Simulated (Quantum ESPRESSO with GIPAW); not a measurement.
## KSb4F13: NMR parameters from first principles

Aim: the magnetic shielding of every site in KSb4F13.

Program: Quantum ESPRESSO with GIPAW 8.0dev (patched build). Level of theory: DFT, PBEsol, plane-wave PAW (pslibrary 1.0.0 recipes), scalar-relativistic, GIPAW; a patched development version of the program. Results are calculated unless marked as measured.

## 1. Starting point

Symmetry: I-4, No. 82, tetragonal system. Conventional cell: a = 9.423 Å, b = 9.423 Å, c = 6.338 Å, α = 90.00°, β = 90.00°, γ = 90.00°. Nearest to Sb lie 5 F at 1.98 to 2.58 Å. K has 8 F at 2.66 to 2.96 Å nearest. Nearest to F lie 2 Sb at 2.02 to 2.58 Å and 1 K at 2.66 Å. F has 1 Sb at 2.02 Å nearest. Nearest to F lie 4 Sb at 2.48 Å. Nearest to F lie 2 Sb at 1.98 to 3.00 Å and 1 K at 2.96 Å. Farther neighbours and most contacts between anions are not listed.

The cell is a computed entry of the Materials Project; it need not be the form that is stable at ambient conditions.

This structure had its atoms relaxed beforehand (DFT, PBEsol, plane-wave PAW (pslibrary 1.0.0 recipes), Quantum ESPRESSO with GIPAW), starting from the database entry, since shieldings follow bond lengths closely.

## 2. Self-consistent run

The shielding is a linear response of the occupied states, which this run provides. It is converged far beyond what an energy needs, since the response uses the wavefunctions themselves. No empty states are asked for: the response is solved without them. The mesh has a spacing of 0.30 Å⁻¹ at most. The PAW files were made with ld1.x from the pslibrary 1.0.0 recipes, with GIPAW reconstruction switched on (the recipe of F slightly mended, as the packaged one fails to give a sound file).

scf.in

```
&control
  calculation = 'scf'
  prefix = 'x'
  outdir = './tmp/'
  pseudo_dir = './'
/
&system
  ibrav = 0
  nat = 18
  ntyp = 3
  ecutwfc = 55
  ecutrho = 330
  nbnd = 60
/
&electrons
  conv_thr = 1.0d-10
  mixing_beta = 0.7
  electron_maxstep = 100
/
ATOMIC_SPECIES
  Sb 121.760 Sb.pbesol-n-kjpaw_psl.1.0.0-gipaw.UPF
  K 39.098 K.pbesol-spn-kjpaw_psl.1.0.0-gipaw.UPF
  F 18.998 F.pbesol-n-kjpaw_psl.1.0.0-gipaw.UPF
CELL_PARAMETERS angstrom
  -4.71127128 4.71127128 3.16915295
  4.71127128 -4.71127128 3.16915295
  4.71127128 4.71127128 -3.16915295
ATOMIC_POSITIONS crystal
  Sb 0.70190440 0.97741763 0.67786551
  Sb 0.02258237 0.70044788 0.72448678
  Sb 0.97596110 0.29809560 0.27551322
  Sb 0.29955212 0.02403890 0.32213449
  K 0.50000000 0.50000000 -0.00000000
  F 0.98410115 0.75767040 0.06626052
  F 0.69140988 0.91784063 0.93373948
  F 0.24232960 0.30859012 0.22643075
  F 0.23945913 0.52476948 0.55955421
  F 0.47523052 0.03478472 0.71468965
  F 0.32009508 0.76054087 0.28531035
  F 0.96521528 0.67990492 0.44044579
  F 0.75000000 0.25000000 0.50000000
  F 0.08215937 0.01589885 0.77356925
  F 0.66565526 0.53613442 0.66140848
  F 0.46386558 0.12527405 0.12952084
  F 0.99575321 0.33434474 0.87047916
  F 0.87472595 0.00424679 0.33859152
K_POINTS automatic
  4 4 4 0 0 0
```

On the command line:

```console
$ mpirun -np 4 pw.x -nk 4 -in scf.in > scf.out
```

The program printed:

```text
[...]
as large as its charge; the limit is 4.5
     Functions over the limit replaced by smooth ones with the moment of the charge, as mend_augmentation asks: 1
     This moves results (see INPUT_PW). Waves and levels in the save fit builds from 8.0dev_s219 on
     using ibrav=0 with symmetry is DISCOURAGED, use correct ibrav instead

     bravais-lattice index     =            0
     lattice parameter (alat)  =      13.9425  a.u.
     unit-cell volume          =    1898.7860 (a.u.)^3
     number of atoms/cell      =           18
     number of atomic types    =            3
     number of electrons       =       120.00
     number of Kohn-Sham states=           60
     kinetic-energy cutoff     =      55.0000  Ry
     charge density cutoff     =     330.0000  Ry
     scf convergence threshold =      1.0E-10
     mixing beta               =       0.7000
     number of iterations used =            8  plain     mixing
     Exchange-correlation= SLA-PW-PSX-PSC
                           (   1   4  10   8   0   0   0)
[...]
Sb                5.00   121.76000     Sb( 1.00)
     K                 9.00    39.09800     K ( 1.00)
     F                 7.00    18.99800     F ( 1.00)

      4 Sym. Ops. (no inversion) found
[...]
number of k points=    14
[...]
Dense  grid:   192287 G-vectors     FFT dimensions: (  81,  81,  81)

     Smooth grid:   104533 G-vectors     FFT dimensions: (  72,  72,  72)

     Initial potential from superposition of free atoms

     starting charge     119.9791, renormalised to     120.0000
     Starting wfcs are   76 randomized atomic wfcs

     Self-consistent Calculation

     iteration #  1     ecut=    55.00 Ry     beta= 0.70
     Davidson diagonalization with overlap
     ethr =  1.00E-02,  avg # of iterations =  2.0

     total energy              =   -2243.05024247 Ry
     estimated scf accuracy    <       2.67075805 Ry

     iteration #  2     ecut=    55.00 Ry     beta= 0.70
     Davidson diagonalization with overlap
     ethr =  2.23E-03,  avg # of iterations =  3.1

     total energy              =   -2243.89413506 Ry
     estimated scf accuracy    <       2.89887472 Ry

     iteration #  3     ecut=    55.00 Ry     beta= 0.70
     Davidson diagonalization with overlap
     ethr =  2.23E-03,  avg # of iterations =  2.0

     total energy              =   -2244.35980054 Ry
     estimated scf accuracy    <       0.04685758 Ry

[...]
total energy              =   -2244.40190453 Ry
[...]
iteration # 13     ecut=    55.00 Ry     beta= 0.70
     Davidson diagonalization with overlap
     ethr =  3.31E-12,  avg # of iterations =  4.6

     total energy              =   -2244.40190453 Ry
     estimated scf accuracy    <          2.2E-10 Ry

     iteration # 14     ecut=    55.00 Ry     beta= 0.70
     Davidson diagonalization with overlap
     ethr =  1.87E-13,  avg # of iterations =  4.3

     End of self-consistent calculation
     [one-electron energies left out]

!    total energy              =   -2244.40190453 Ry
     total all-electron energy =    -55623.686893 Ry
     estimated scf accuracy    <          2.7E-11 Ry

     The total energy is the sum of the following terms:
     one-electron contribution =    -368.24846140 Ry
     hartree contribution      =     257.59879974 Ry
     xc contribution           =    -182.46242522 Ry
     ewald contribution        =    -467.28860113 Ry
     one-center paw contrib.   =   -1484.00121651 Ry

     convergence has been achieved in  14 iterations
[...]
JOB DONE.
```

It took 4.3 min on 4 MPI ranks of Intel Xeon 6975P-C (Granite Rapids), shared host; peak memory 1.8 GiB; 17 min of CPU time.

It converged in 14 cycles to an estimated accuracy of 3e-11 Ry, on 14 irreducible k-points.

(Part 1 of 2 ends here.)

[Banner, clock, file and message-heading lines were taken out of the pw.x and gipaw.x logs.]

[Logs are printed without paths, hosts, clocks, repeated set-up lines and the standing remarks that a program may print on its own settings, such as how far it seeks lower states.]

[Hosts, paths, dates, database ids (printed as entryN), source tags and the programs' standing remarks are cut or masked in the printed files.]

[Where no reference line passes its bar on scatter, no shift is given, so a measured shift of this compound may stand uncompared.]
